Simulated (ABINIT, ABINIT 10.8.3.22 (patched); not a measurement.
## KF (Carobbiite): changed settings of a GW run in ABINIT

Aim: change inputs of a GW run on KF (Carobbiite) and see what moves.

Main program and level: ABINIT 10.8.3.22 (patched build); PBE and many-body steps on it, plane waves.

Report form: the programs' logs are mostly left out.

### 1. The structure

The structure is cubic, space group Fm-3m (No. 225). Conventional cell: a = 5.344 Å, b = 5.344 Å, c = 5.344 Å, α = 90.00°, β = 90.00°, γ = 90.00°. K has 6 F at 2.67 Å nearest. Nearest to F lie 6 K at 2.67 Å. Farther neighbours and most contacts between anions are not listed.

The cell and positions come from the Crystallography Open Database and are kept as given unless a step says otherwise.

### 2. Screening, 4×4×4 mesh, 48 bands, screening to 122.5 eV

This step: ABINIT 10.8.3.22 (patched build); RPA screening on PBE, plane waves, norm-conserving pseudopotentials.

The RPA dielectric matrix is built and inverted for each q.

run.abi

```
acell 3*1.0 Angstrom
rprim 
  -0.000000000000 2.671850000000 2.671850000000
  2.671850000000 -0.000000000000 2.671850000000
  2.671850000000 2.671850000000 0.000000000000
ntypat 2
znucl 19 9
natom 2
typat 1 2
xred 
  0.000000000000 0.000000000000 0.000000000000
  0.500000000000 0.500000000000 0.500000000000
pp_dirpath "pseudos"
pseudos "K.upf, F.upf"
ecut 36
ngkpt 4 4 4
nshiftk 1
shiftk 0 0 0
kptopt 1
chksymbreak 0
istwfk *1
occopt 1
irdwfk 1
optdriver 3
nband 48
ecuteps 4.5
inclvkb 2
awtr 1
symchi 1
indata_prefix "in"
outdata_prefix "out"
tmpdata_prefix "tmp"
```

Run with:

```sh
> abinit run.abi > log
```

The job ended after 14 s (1 MPI rank of Arm Neoverse V2, shared host; peak memory 0.18 GiB).

Numbers from this step:

```yaml
eps_infinity_with_local_fields_on_this_mesh_along_the_program_s_q_direction: 1.894
the_same_without_local_fields: 2.093
plasma_frequency: 24.05 eV
plane_waves_in_the_screening_matrix: 113
```

Local fields lower ε∞ by 10 %. On a Γ-centred mesh this coarse the value itself is usually too large, while a short band sum pulls it down.

### 3. Base

The self-energy is evaluated for the states that the input lists, and the levels follow from it, in one-shot runs by the linearised quasiparticle equation.

This step: G0W0 on PBE, plane waves, norm-conserving pseudopotentials.

Edit run.abi of step 2 so:

```diff
@@ -23,8 +23,15 @@
 irdwfk 1
-optdriver 3
+optdriver 4
 nband 48
+gwcalctyp 0
+ecutsigx 36
+symsigma 1
+nkptgw 1
+kptgw 
+  0.0000000000 0.0000000000 0.0000000000
+bdgw 
+  6 12
 ecuteps 4.5
-inclvkb 2
-awtr 1
-symchi 1
+irdscr 1
+ppmodel 1
 indata_prefix "in"
```

Run with:

```sh
> abinit run.abi > log
```

Wall time 3.7 s (1 MPI rank); peak memory 0.18 GiB.

This step gave:

| Quantity | Value |
| --- | --- |
| G0W0 gap on the points computed | 9.542 eV |
| starting gap on the mesh | 6.200 eV |
| k of the valence top | 0, 0, 0 |
| k of the conduction bottom | 0, 0, 0 |
| Z at the valence top | 0.814 |
| Z at the conduction bottom | 0.9 |
| least direct G0W0 gap on the computed points | 9.542 eV |

The gap on the mesh goes from 6.20 eV to 9.54 eV, a correction of +3.34 eV.

### 4. Coulomb singularity

Edit run.abi of step 3 so:

```diff
@@ -36,2 +36,3 @@
 ppmodel 1
+gw_icutcoul 7
 indata_prefix "in"
```

Run with:

```sh
> abinit run.abi > log
```

Wall time 3.7 s (1 MPI rank); peak memory 0.18 GiB.

Numbers from this step:

* G0W0 gap on the points computed: 9.555 eV
* starting gap on the mesh: 6.200 eV
* k of the valence top: 0, 0, 0
* k of the conduction bottom: 0, 0, 0
* Z at the valence top: 0.814
* Z at the conduction bottom: 0.9
* least direct G0W0 gap on the computed points: 9.555 eV

Against G0W0 in ABINIT (4×4×4 mesh, 48 bands, screening to 122.5 eV, Godby-Needs plasmon pole), the gap moves by +0.013 eV.

### 5. Side by side

Times are wall times on 1 MPI rank of Arm Neoverse V2, shared host, good to a factor of about two. A run's time includes the screening step that it read.

```csv
run,mesh,bands,screening cutoff (eV),DFT gap (eV),gap on the mesh (eV),direct (eV),ε∞ used,time
base,4×4×4,48,122.5,6.200,9.542,9.542,1.89,17 s
Coulomb singularity,4×4×4,48,122.5,6.200,9.555,9.555,1.89,17 s
```

### 6. Outcome

```yaml
base: 9.542 eV
coulomb_singularity: 9.555 eV
known_limits: not at the basis limit; coarse k mesh
```

In words: Coulomb singularity: +0.013 eV against base (keys changed: gw_icutcoul). Bands and cutoff are finite, so the gap is not at the basis limit. The miss can reach some tenths of an eV and take either sign; the mesh is an error of its own. In the G0W0 runs levels were corrected at 1 k point alone, so a gap called «on the mesh» is the least over those, and an edge elsewhere would be missed. The 4×4×4 mesh is coarse for this cell, which bears on the long-range parts of exchange and screening.

[Paths, hosts, dates, memory and timing lines, banners, echoed tables and standing remarks are left out of the program output.]

[Logs are printed without paths, hosts, clocks, repeated set-up lines and the standing remarks that a program may print on its own settings, such as how far it seeks lower states.]

[Runs of the session that timed out or met a known fault of the program may be left out.]

[Hosts, paths, dates, database ids (printed as entryN), source tags and the programs' standing remarks are cut or masked in the printed files.]

[G0W0 gaps are taken among the corrected bands and points alone; a level outside them can change the order at an edge.]

[Where the unnamed code stands beside ABINIT at settings called matched, ABINIT's density can come from a denser mesh and the files from another edition; pairs whose starting gaps differed by over 0.03 eV were left out, so agreement reads better than it is.]
